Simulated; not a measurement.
# Fe_Al in AlN (P6_3mc), charge +1

Aim: the structure, spin and electronic states of Fe_Al in AlN (P6_3mc) with charge +1. The model is a cell of 72 host atoms with 1 Al taken out and 1 Fe put in.

Program: an electronic-structure code. Level of theory: plane-wave PAW DFT, r2SCAN; relaxation and single points of a defect supercell at fixed charge in a uniform background. Results are calculated unless marked as measured.

In doubt: warnings of the run leave room for a lower electronic state, so energies may not be the lowest and differences between runs may mislead.

## Step 1: Set-up

The cell holds 72 atoms: 35 Al, 36 N and 1 Fe. Cell: a = 9.320 Å, b = 9.320 Å, c = 9.956 Å, α = 90.0°, β = 90.0°, γ = 120.0°. It derives from AlN (space group P6_3mc). Nearest the centre at fractional (0.444, 0.556, 0.500): Fe34 at 0.00 Å, N11 at 1.89 Å, N43 at 1.89 Å, N35 at 1.89 Å, N40 at 1.90 Å, Al9 at 3.07 Å, Al13 at 3.07 Å, Al41 at 3.07 Å. The cell carries charge +1.

Structure file:

```xyz
72
Lattice="9.3196 0.0000 0.0000 -4.6598 8.0710 0.0000 0.0000 0.0000 9.9565" Properties=species:S:1:pos:R:3 pbc="T T T"
Al    1.5533    0.8968    2.4852
Al    0.0000    1.7936    4.9743
N     1.5533    0.8968    4.3848
N     0.0000    1.7936    1.8957
Al    1.5533    0.8968    7.4634
Al    0.0000    1.7936    9.9525
N     1.5533    0.8968    9.3631
N     0.0000    1.7936    6.8739
Al    0.0000    3.5871    2.4852
Al   -1.5533    4.4839    4.9743
N     0.0000    3.5871    4.3848
N    -1.5533    4.4839    1.8957
Al    0.0000    3.5871    7.4634
Al   -1.5533    4.4839    9.9525
N     0.0000    3.5871    9.3631
N    -1.5533    4.4839    6.8739
Al   -1.5533    6.2774    2.4852
Al   -3.1065    7.1742    4.9743
N    -1.5533    6.2774    4.3848
N    -3.1065    7.1742    1.8957
Al   -1.5533    6.2774    7.4634
Al   -3.1065    7.1742    9.9525
N    -1.5533    6.2774    9.3631
N    -3.1065    7.1742    6.8739
Al    4.6598    0.8968    2.4852
Al    3.1065    1.7936    4.9743
N     4.6598    0.8968    4.3848
N     3.1065    1.7936    1.8957
Al    4.6598    0.8968    7.4634
Al    3.1065    1.7936    9.9525
N     4.6598    0.8968    9.3631
N     3.1065    1.7936    6.8739
Al    3.1065    3.5871    2.4852
Fe    1.5533    4.4839    4.9743
N     3.1065    3.5871    4.3848
N     1.5533    4.4839    1.8957
Al    3.1065    3.5871    7.4634
Al    1.5533    4.4839    9.9525
N     3.1065    3.5871    9.3631
N     1.5533    4.4839    6.8739
Al    1.5533    6.2774    2.4852
Al    0.0000    7.1742    4.9743
N     1.5533    6.2774    4.3848
N     0.0000    7.1742    1.8957
Al    1.5533    6.2774    7.4634
Al    0.0000    7.1742    9.9525
N     1.5533    6.2774    9.3631
N     0.0000    7.1742    6.8739
Al    7.7663    0.8968    2.4852
Al    6.2130    1.7936    4.9743
N     7.7663    0.8968    4.3848
N     6.2130    1.7936    1.8957
Al    7.7663    0.8968    7.4634
Al    6.2130    1.7936    9.9525
N     7.7663    0.8968    9.3631
N     6.2130    1.7936    6.8739
Al    6.2130    3.5871    2.4852
Al    4.6598    4.4839    4.9743
N     6.2130    3.5871    4.3848
N     4.6598    4.4839    1.8957
Al    6.2130    3.5871    7.4634
Al    4.6598    4.4839    9.9525
N     6.2130    3.5871    9.3631
N     4.6598    4.4839    6.8739
Al    4.6598    6.2774    2.4852
Al    3.1065    7.1742    4.9743
N     4.6598    6.2774    4.3848
N     3.1065    7.1742    1.8957
Al    4.6598    6.2774    7.4634
Al    3.1065    7.1742    9.9525
N     4.6598    6.2774    9.3631
N     3.1065    7.1742    6.8739
```

The host's dielectric constants go in as inputs: (4.49, 4.49, 4.72) for the electrons alone, (8.15, 8.15, 9.65) with the ions, computed on the host (DFPT, PBEsol, on the r2SCAN cell), and a cell off the functional's own equilibrium shifts the ionic part.

The cell's shortest repeat is 9.3 Å.

Spin is on, and the cell's moment is fixed at 2 μB.

## Step 2: Relaxation, r2SCAN

Each atom starts 0.05 Å or so off its site in a random direction: a symmetric start keeps its symmetry, and would miss off-centre moves and Jahn–Teller distortions. Forces are taken at one point at (¼, ¼, ¼). The cell holds 1 electron fewer than the neutral one, with a uniform background that keeps it neutral on the whole. The moment is locked at 2 μB to get this spin state; other moments, where tried, are runs of their own.

The input, qp1_M2.relax/input.yaml:

```yaml
crystal:
  lattice:
    - [9.31956554, 9.0e-08, 0.0]
    - [-4.65978284, 8.07098046, 0.0]
    - [0.0, 0.0, 9.95647772]
  atoms:
    - { symbol: Al, position: [0.22222222, 0.11111111, 0.24960167] }
    - { symbol: Al, position: [0.11111111, 0.22222222, 0.49960167] }
    - { symbol: "N", position: [0.22222222, 0.11111111, 0.44039833] }
    - { symbol: "N", position: [0.11111111, 0.22222222, 0.19039833] }
    - { symbol: Al, position: [0.22222222, 0.11111111, 0.74960167] }
    - { symbol: Al, position: [0.11111111, 0.22222222, 0.99960167] }
    - { symbol: "N", position: [0.22222222, 0.11111111, 0.94039833] }
    - { symbol: "N", position: [0.11111111, 0.22222222, 0.69039833] }
    - { symbol: Al, position: [0.22222222, 0.44444444, 0.24960167] }
    - { symbol: Al, position: [0.11111111, 0.55555556, 0.49960167] }
    - { symbol: "N", position: [0.22222222, 0.44444444, 0.44039833] }
    - { symbol: "N", position: [0.11111111, 0.55555556, 0.19039833] }
    - { symbol: Al, position: [0.22222222, 0.44444444, 0.74960167] }
    - { symbol: Al, position: [0.11111111, 0.55555556, 0.99960167] }
    - { symbol: "N", position: [0.22222222, 0.44444444, 0.94039833] }
    - { symbol: "N", position: [0.11111111, 0.55555556, 0.69039833] }
    - { symbol: Al, position: [0.22222222, 0.77777778, 0.24960167] }
    - { symbol: Al, position: [0.11111111, 0.88888889, 0.49960167] }
    - { symbol: "N", position: [0.22222222, 0.77777778, 0.44039833] }
    - { symbol: "N", position: [0.11111111, 0.88888889, 0.19039833] }
    - { symbol: Al, position: [0.22222222, 0.77777778, 0.74960167] }
    - { symbol: Al, position: [0.11111111, 0.88888889, 0.99960167] }
    - { symbol: "N", position: [0.22222222, 0.77777778, 0.94039833] }
    - { symbol: "N", position: [0.11111111, 0.88888889, 0.69039833] }
    - { symbol: Al, position: [0.55555556, 0.11111111, 0.24960167] }
    - { symbol: Al, position: [0.44444444, 0.22222222, 0.49960167] }
    - { symbol: "N", position: [0.55555556, 0.11111111, 0.44039833] }
    - { symbol: "N", position: [0.44444444, 0.22222222, 0.19039833] }
    - { symbol: Al, position: [0.55555556, 0.11111111, 0.74960167] }
    - { symbol: Al, position: [0.44444444, 0.22222222, 0.99960167] }
    - { symbol: "N", position: [0.55555556, 0.11111111, 0.94039833] }
    - { symbol: "N", position: [0.44444444, 0.22222222, 0.69039833] }
    - { symbol: Al, position: [0.55555556, 0.44444444, 0.24960167] }
    - { symbol: Fe, position: [0.44444444, 0.55555556, 0.49960167], spin: 2.0 }
    - { symbol: "N", position: [0.55555556, 0.44444444, 0.44039833] }
    - { symbol: "N", position: [0.44444444, 0.55555556, 0.19039833] }
    - { symbol: Al, position: [0.55555556, 0.44444444, 0.74960167] }
    - { symbol: Al, position: [0.44444444, 0.55555556, 0.99960167] }
    - { symbol: "N", position: [0.55555556, 0.44444444, 0.94039833] }
    - { symbol: "N", position: [0.44444444, 0.55555556, 0.69039833] }
    - { symbol: Al, position: [0.55555556, 0.77777778, 0.24960167] }
    - { symbol: Al, position: [0.44444444, 0.88888889, 0.49960167] }
    - { symbol: "N", position: [0.55555556, 0.77777778, 0.44039833] }
    - { symbol: "N", position: [0.44444444, 0.88888889, 0.19039833] }
    - { symbol: Al, position: [0.55555556, 0.77777778, 0.74960167] }
    - { symbol: Al, position: [0.44444444, 0.88888889, 0.99960167] }
    - { symbol: "N", position: [0.55555556, 0.77777778, 0.94039833] }
    - { symbol: "N", position: [0.44444444, 0.88888889, 0.69039833] }
    - { symbol: Al, position: [0.88888889, 0.11111111, 0.24960167] }
    - { symbol: Al, position: [0.77777778, 0.22222222, 0.49960167] }
    - { symbol: "N", position: [0.88888889, 0.11111111, 0.44039833] }
    - { symbol: "N", position: [0.77777778, 0.22222222, 0.19039833] }
    - { symbol: Al, position: [0.88888889, 0.11111111, 0.74960167] }
    - { symbol: Al, position: [0.77777778, 0.22222222, 0.99960167] }
    - { symbol: "N", position: [0.88888889, 0.11111111, 0.94039833] }
    - { symbol: "N", position: [0.77777778, 0.22222222, 0.69039833] }
    - { symbol: Al, position: [0.88888889, 0.44444444, 0.24960167] }
    - { symbol: Al, position: [0.77777778, 0.55555556, 0.49960167] }
    - { symbol: "N", position: [0.88888889, 0.44444444, 0.44039833] }
    - { symbol: "N", position: [0.77777778, 0.55555556, 0.19039833] }
    - { symbol: Al, position: [0.88888889, 0.44444444, 0.74960167] }
    - { symbol: Al, position: [0.77777778, 0.55555556, 0.99960167] }
    - { symbol: "N", position: [0.88888889, 0.44444444, 0.94039833] }
    - { symbol: "N", position: [0.77777778, 0.55555556, 0.69039833] }
    - { symbol: Al, position: [0.88888889, 0.77777778, 0.24960167] }
    - { symbol: Al, position: [0.77777778, 0.88888889, 0.49960167] }
    - { symbol: "N", position: [0.88888889, 0.77777778, 0.44039833] }
    - { symbol: "N", position: [0.77777778, 0.88888889, 0.19039833] }
    - { symbol: Al, position: [0.88888889, 0.77777778, 0.74960167] }
    - { symbol: Al, position: [0.77777778, 0.88888889, 0.99960167] }
    - { symbol: "N", position: [0.88888889, 0.77777778, 0.94039833] }
    - { symbol: "N", position: [0.77777778, 0.88888889, 0.69039833] }
  host:
    repeats: [3, 3, 2]
    atoms:
      - { symbol: Al, position: [0.66666667, 0.33333333, 0.49920333] }
      - { symbol: Al, position: [0.33333333, 0.66666667, 0.99920333] }
      - { symbol: "N", position: [0.66666667, 0.33333333, 0.88079667] }
      - { symbol: "N", position: [0.33333333, 0.66666667, 0.38079667] }
total_charge: 1
basis:
  ecutwfc: 500
  xc_grid: 2
hamiltonian:
  xc: r2scan
  pseudopotentials: { kind: paw, paw: { folder: soft_1 } }
kpoints:
  mp_grid: { grid: [1, 1, 1], shift: [0.25, 0.25, 0.25] }
magnetization:
  spin_polarized: true
  initial_magnetization: 2
  spin_locking: { lock_magnetization: hard }
scf:
  occupations: { method: fixed }
  max_iter: 80
output:
  forces: true
  charged_corrections:
    epsilon: [4.49, 4.49, 4.72]
    static_epsilon: [8.15, 8.15, 9.65]
    defect_position: [0.444444, 0.555556, 0.499602]
relax:
  f_tol: 0.02
  max_steps: 80
  random_displacement: { amplitude: 0.05, seed: 1683 }
checkpoint:
  write: "../qp1_M2.relax.run"
  compress: false
  write_wavefunctions: true
  write_every: 100000
```

Run with:

```console
> dft run input.yaml --threads 4 --pin off --max-ram 15073MiB --backend cpu --events-out ev --progress --plain --runs-dir out
```

Numbers of over 12 decimals in the logs are rounded to 6 here.

The log of the run:

```text
[... repeated set-up lines and file paths are left out, and long positions are rounded to six places ...]
Warning: This run holds its total moment fixed (magnetization.spin_locking.lock_magnetization: hard) and mixes its density by anderson or broyden (scf.mixing.algorithm, typed or taken by auto). [...]
Engine: dft, aarch64-unknown-linux-gnu
Pseudopotentials: kind: paw
Pseudopotential: Al, paw, valence charge 3, recommended cutoff 500 eV (meta_gga), soft_1/Al.paw
Pseudopotential: N, paw, valence charge 5, recommended cutoff 500 eV (meta_gga), soft_1/N.paw
Pseudopotential: Fe, paw, valence charge 16, recommended cutoff 500 eV (meta_gga), soft_1/Fe.paw
Functional definition: r2SCAN
  parameter k0 = 0.174
  parameter k1 = 0.065
  parameter a1 = 4.9479
  exchange = r2scan_x(k0 = k0, k1 = k1, a1 = a1)
  correlation = r2scan_c
Crystal: 72 atoms, lattice volume = 748.907 Å³
Basis set: ecut = 500 eV, 18913 PW (Γ), exchange–correlation on 144×144×150 points (8 copies of the dense FFT grid, shifted against one another)
Bands: 223, of which v1, the nominal top of the filled ones, is band 150 counted from 1 (149 counted from 0)
Symmetry: 1 space group operations
k-points: 1
Non-local potential: Al, projectors of the file, l = 0: 2, l = 1: 2, l = 2: 1
Non-local potential: N, projectors of the file, l = 0: 2, l = 1: 2, l = 2: 1
Non-local potential: Fe, projectors of the file, l = 0: 3, l = 1: 2, l = 2: 3, l = 3: 1
PAW form: soft (Blöchl's): semilocal exchange-correlation on the pseudo side does not see the compensation charge
PAW frozen core: Al, regenerated for the run's functional (the file was generated under x = pbe(κ = 0.804, μ = 0.219515), c = pbe(β = 0.066725))
PAW frozen core: N, regenerated for the run's functional (the file was generated under x = pbe(κ = 0.804, μ = 0.219515), c = pbe(β = 0.066725))
PAW frozen core: Fe, regenerated for the run's functional (the file was generated under x = pbe(κ = 0.804, μ = 0.219515), c = pbe(β = 0.066725))
PAW one-centre angular grid: Al, 302 points (default); XC on 160 Gauss nodes
PAW one-centre angular grid: N, 302 points (default); XC on 160 Gauss nodes
PAW one-centre angular grid: Fe, 590 points (default); XC on 160 Gauss nodes
Initial density: superposition of atomic densities (chi_scale 0.1, normalization cell, long waves kept (reshape's long-wave potential 0.28 eV rms))
Starting moments: Σ|m| = 2 μB on 1 of 72 sites
Initial wavefunctions: pseudopotential atomic-orbital guess
Functional: x = r2scan, c = r2scan; τ floored in thin density (d = 2e-4 eV/Å³)
SCF iter   1: F=—  HF=-37415.307570 eV  |F-HF|=—  |Δ(HF+E_count)|=         —  Δρ=8.88e-2 (↑7.59e-2 ↓8.88e-2)  dr2=2.57e2  dr2_τ=4.57e0  dr2_m=1.11e0  M=2.000 μB ∫|m|=2.404 μB  β_m=1.20  ethr=3.10e-3  ⟨swp⟩=4.5  Hψ=1461  notcnv=0  defer=140
preconditioner: auto → Resta (q_TF=auto, 2.342 Å⁻¹)  ε∞=3.4  [insulator: Δε(μ)=0.055 eV  Ē_g=15.073 eV  n_scr=162 (ndim 8)  ℏωp=23.2 eV  f_vac=0.000  ε∞_Penn≈3.4]
spin=Collinear: Resta preconditioning applied to the charge; magnetization (m = ρ↑ − ρ↓) channel mixes plain (no charge-response kernel on spin).
SCF iter   2: F=—  HF=-37385.320835 eV  |F-HF|=—  |Δ(HF+E_count)|=    3.00e1  Δρ=6.40e-2 (↑5.37e-2 ↓6.40e-2)  dr2=1.13e2  dr2_τ=6.48e-1  dr2_m=7.36e-1  M=2.000 μB ∫|m|=2.179 μB  β_m=1.20  ethr=3.10e-3  ⟨swp⟩=4.5  Hψ=796  notcnv=0  defer=140  κ⁻¹=1.0e0(r=1)
SCF iter   3: F=—  HF=-37372.938344 eV  |F-HF|=—  |Δ(HF+E_count)|=    1.24e1  Δρ=2.82e-2 (↑2.80e-2 ↓2.82e-2)  dr2=2.47e1  dr2_τ=2.20e-1  dr2_m=3.50e-1  M=2.000 μB ∫|m|=2.360 μB  β_m=1.20  ethr=3.10e-3  ⟨swp⟩=4.0  Hψ=779  notcnv=0  defer=141  κ⁻¹=5.8e-2(r=2)
SCF iter   4: F=—  HF=-37371.614873 eV  |F-HF|=—  |Δ(HF+E_count)|=    1.32e0  Δρ=1.99e-2 (↑1.62e-2 ↓1.99e-2)  dr2=6.26e0  dr2_τ=7.19e-2  dr2_m=2.39e-1  M=2.000 μB ∫|m|=2.657 μB  β_m=1.20  ethr=3.10e-3  ⟨swp⟩=2.0  Hψ=768  notcnv=0  defer=140  κ⁻¹=9.8e-3(r=3)
SCF iter   5: F=—  HF=-37372.674898 eV  |F-HF|=—  |Δ(HF+E_count)|=    1.06e0  Δρ=1.19e-2 (↑1.11e-2 ↓1.19e-2)  dr2=2.18e0  dr2_τ=2.70e-2  dr2_m=3.12e-2  M=2.000 μB ∫|m|=2.552 μB  β_m=1.20  ethr=2.09e-3  ⟨swp⟩=2.0  Hψ=768  notcnv=0  defer=140  κ⁻¹=2.0e-3(r=4)
SCF iter   6: F=—  HF=-37372.803302 eV  |F-HF|=—  |Δ(HF+E_count)|=   1.28e-1  Δρ=5.05e-3 (↑4.86e-3 ↓5.05e-3)  dr2=3.51e-1  dr2_τ=8.10e-3  dr2_m=1.04e-2  M=2.000 μB ∫|m|=2.553 μB  β_m=1.20  ethr=7.27e-4  ⟨swp⟩=2.0  Hψ=474  notcnv=0  defer=140  κ⁻¹=1.0e-3(r=5)
SCF iter   7: F=—  HF=-37372.894752 eV  |F-HF|=—  |Δ(HF+E_count)|=   9.14e-2  Δρ=1.74e-3 (↑1.57e-3 ↓1.74e-3)  dr2=3.85e-2  dr2_τ=6.98e-4  dr2_m=8.74e-4  M=2.000 μB ∫|m|=2.568 μB  β_m=1.20  ethr=1.17e-4  ⟨swp⟩=2.5  Hψ=690  notcnv=0  defer=142  κ⁻¹=6.5e-5(r=6)
SCF iter   8: F=—  HF=-37372.906632 eV  |F-HF|=—  |Δ(HF+E_count)|=   1.19e-2  Δρ=1.23e-3 (↑1.04e-3 ↓1.23e-3)  dr2=1.44e-2  dr2_τ=3.17e-4  dr2_m=3.53e-4  M=2.000 μB ∫|m|=2.590 μB  β_m=1.20  ethr=1.28e-5  ⟨swp⟩=2.5  Hψ=614  notcnv=0  defer=142  κ⁻¹=8.3e-6(r=7)
SCF iter   9: F=—  HF=-37372.922442 eV  |F-HF|=—  |Δ(HF+E_count)|=   1.58e-2  Δρ=6.48e-4 (↑4.83e-4 ↓6.48e-4)  dr2=3.60e-3  dr2_τ=5.32e-5  dr2_m=2.67e-4  M=2.000 μB ∫|m|=2.616 μB  β_m=1.20  ethr=4.79e-6  ⟨swp⟩=2.5  Hψ=693  notcnv=0  defer=142  κ⁻¹=1.2e-6(r=8)
[...]
relax step   8: F+E_penalty+E_count = -37375.25649716 eV  Δ(F+E_penalty+E_count) = -1.935e-4 eV  max|allowed force component| = 5.376e-3 eV/Å  Δτ_max = 0.0041 Å  (15 SCF iters, accepted)
NSCF: frozen V_eff on 1 k-points
the band table was solved once a step of the walk had ended and its energy, with any forces and stress, was formed, with the checks that follow a solve (2402 applications of the Hamiltonian). They found nothing against the state; [...]
iter 1 solved again at ethr=3.09e-12 eV; its pass at ethr=3.10e-3 eV (dr2=9.28e-9 eV) is discarded
SCF iter   1: F=—  HF=-37375.256497 eV  |F-HF|=—  |Δ(HF+E_count)|=         —  Δρ=1.34e-6 (↑1.05e-6 ↓1.34e-6)  dr2=9.33e-9  dr2_τ=2.16e-10  dr2_m=1.15e-9  M=2.000 μB ∫|m|=2.585 μB  β_m=1.20  ethr=3.09e-12  ⟨swp⟩=2.0  Hψ=1244  notcnv=0
SCF iter   2: F=-37375.256497 eV  HF=-37375.256497 eV  |F-HF|=3.72e-8  |Δ(HF+E_count)|=   1.87e-8  Δρ=1.36e-6 (↑8.98e-7 ↓1.36e-6)  dr2=8.43e-9  dr2_τ=1.49e-10  dr2_m=1.35e-9  M=2.000 μB ∫|m|=2.585 μB  ethr=3.09e-12  ⟨swp⟩=3.0  Hψ=907  notcnv=0
SCF 9 converged in 2 iterations: F = -37375.256497 eV  dr2 = 8.43e-9
NSCF: frozen V_eff on 1 k-points
the band table was solved once a step of the walk had ended and its energy, with any forces and stress, was formed, with the checks that follow a solve (1587 applications of the Hamiltonian). They found nothing against the state; [...]
SCF converged after 2 iterations
Stability not checked: this state was not tested for a lower state beside it, because the mixer in use, unlike msr1, does not test its closes by its own steps (another_mixer; see scf.mixing.algorithm and scf.lower_state_search)
Magnetization: 2.0000 μB (151.0000 up, 149.0000 down)
Absolute magnetization: 2.6324 μB (∫|ρ↑−ρ↓|, with the PAW one-centre terms)
Spin contamination: 0.4388 ħ² per cell (⟨S²⟩ above its minimum at these occupations)
Per-site moments (μB) at R_I (Å): [(4.232587746949775e-5, 0.777925), (0.00198401, 0.773624), (0.000317253, 0.773391), [... 69 left out ...]
Free energy (F): -37375.256497 eV
Harris-Foulkes:  -37375.256497 eV  (|F-HF|=3.72e-8)
Internal energy: -37375.256497 eV  (E = F + TS)
E sigma→0 (E₀):  -37375.256497 eV
Fermi energy:    7.834868 (↑ 7.608929, ↓ 7.834868) eV
--- Per-component energies (eV) ---
  E_band       = 6.881959
  E_kinetic    = 5958.869551
  E_local      = -11862.096932  (includes V_loc(G=0)·N_el)
  E_nonlocal   = 1848.901182
  E_hartree    = 4698.085558
  E_xc         = -3523.914515
  E_vxc        = -4350.469372  (∫ρ·V_xc dr)
  E_paw        = -22692.391485  (= ΣΔE_a)
  E_vpaw       = -1219.802382  (= ΣTr[D̂ρ^β])
  E_aug_tail   = -0.000599  (compensation charges beyond the density's cutoff)
  E_vtau       = 235.310400  (kinetic-family band-sum trace: ∫τ·v_τ [+ j·A + Jᵃ·Aᵃ] dr)
  E_ewald      = -11799.251665
  E_core_change = -3.457590  (= ΣΔE_core)
  E_smearing   = -0.000000  (= −TS)
  E_closure    = -0.000000  (closes the sum)
  E_deformation_potential = 17.341564  (in the stress; not in F)
  Σ components = -37375.256497   (vs F -37375.256497, Δ=0.00e0)
--- Forces (eV/Å), atoms counted from 1 ---
  atom   1  Al    -0.00276961    -0.00285605    -0.00329229
  atom   2  Al    -0.00102416    -0.00251399    -0.00231381
  [... 6 atoms left out ...]
  atom   9  Al    -0.00255385     0.00021460     0.00162126
  [... 1 atom left out ...]
  atom  11  N     -0.00111444    -0.00129656    -0.00122184
  [... 1 atom left out ...]
  atom  13  Al    -0.00400618    -0.00362505     0.00319412
  [... 20 atoms left out ...]
  atom  34  Fe    -0.00015967    -0.00104328    -0.00049003
  atom  35  N     -0.00208530    -0.00052461     0.00297454
  [... 1 atom left out ...]
  atom  37  Al     0.00311115    -0.00209354     0.00332448
  [... 2 atoms left out ...]
  atom  40  N      0.00284333     0.00032695    -0.00436365
  atom  41  Al    -0.00017353     0.00202206     0.00113208
  [... 1 atom left out ...]
  atom  43  N     -0.00052307     0.00426371    -0.00077014
  [... 1 atom left out ...]
  atom  45  Al    -0.00087690     0.00384428     0.00486871
  [... 27 atoms left out ...]
  max |Σ_I F_I| component: 3.64e-2 eV/Å
--- Charged-cell corrections in eV (Makov–Payne, q = +1.000 e, ε = [8.150, 8.150, 9.650]) ---
  F (periodic)     = -37375.256497  (uncorrected; the corrections below are reported, never added to it)
  E_corr1          = +0.262777  (monopole, q²α_M/2ε̄L, of the cell on which ε is isotropic)
  F Makov-Payne    = -37374.993720  (F + E_corr1; no measured alignment; for a localised charge, not one spread in a band: unchecked)
  no potential alignment in this run, which stands beside a crystal: run the host's input off dft write-host-input, and read the two finished runs by dft place-levels (neither reads a slab, a wire or a sheet, whose cell leaves a vacuum)
--- Band table (eV) ---
  k-point 0 ↑: bands = ["-84.5174", "-50.0883", "-48.8633", "-48.6969", [... 215 left out ...] "17.8596", "17.9150", "17.9465", "17.9739"]
  k-point 0 ↓: bands = ["-81.8353", "-46.7920", "-46.5699", "-46.3837", [... 215 left out ...] "17.8692", "17.9226", "17.9635", "17.9955"]
--- Relaxed structure (8 steps of the walk, 6 accepted, 0 SCFs on fresh bases) ---
  F+E_penalty+E_count = -37375.25649716 eV   max|allowed force component| = 5.376e-3 eV/Å
  atoms:
    - { symbol: Al, position: [0.221584, 0.109903, 0.249084] }
    - { symbol: Al, position: [0.107932, 0.216178, 0.501079] }
    [... 6 atoms left out ...]
    - { symbol: Al, position: [0.221028, 0.442612, 0.247314] }
    [... 1 atom left out ...]
    - { symbol: N, position: [0.218865, 0.438112, 0.441880] }
    [... 1 atom left out ...]
    - { symbol: Al, position: [0.217585, 0.441688, 0.747802] }
    [... 20 atoms left out ...]
    - { symbol: Fe, position: [0.442029, 0.556904, 0.494952] }
    - { symbol: N, position: [0.551980, 0.444675, 0.440966] }
    [... 1 atom left out ...]
    - { symbol: Al, position: [0.556722, 0.442811, 0.747844] }
    [... 2 atoms left out ...]
    - { symbol: N, position: [0.443736, 0.556086, 0.682285] }
    - { symbol: Al, position: [0.556529, 0.778108, 0.248123] }
    [... 1 atom left out ...]
    - { symbol: N, position: [0.560563, 0.781135, 0.443191] }
    [... 1 atom left out ...]
    - { symbol: Al, position: [0.557929, 0.782038, 0.747949] }
    [... 27 atoms left out ...]
```

Wall time 7.4 min (4 threads of Arm Neoverse V1, shared host); peak memory 2.8 GiB; 29 min of CPU time.

(Continued in part 2 of 2.)

[Logs are printed without paths, hosts, clocks, repeated set-up lines and the standing remarks that a program may print on its own settings, such as how far it seeks lower states.]

[Hosts, paths, dates, database ids (printed as entryN), source tags and the programs' standing remarks are cut or masked in the printed files.]

[A defect's name tells the site on which it was built; relaxed atoms can leave that site.]

[For some hosts the program warned that the k-mesh of the response run may be too coarse for force constants and the static dielectric constant; such warnings are not shown here.]
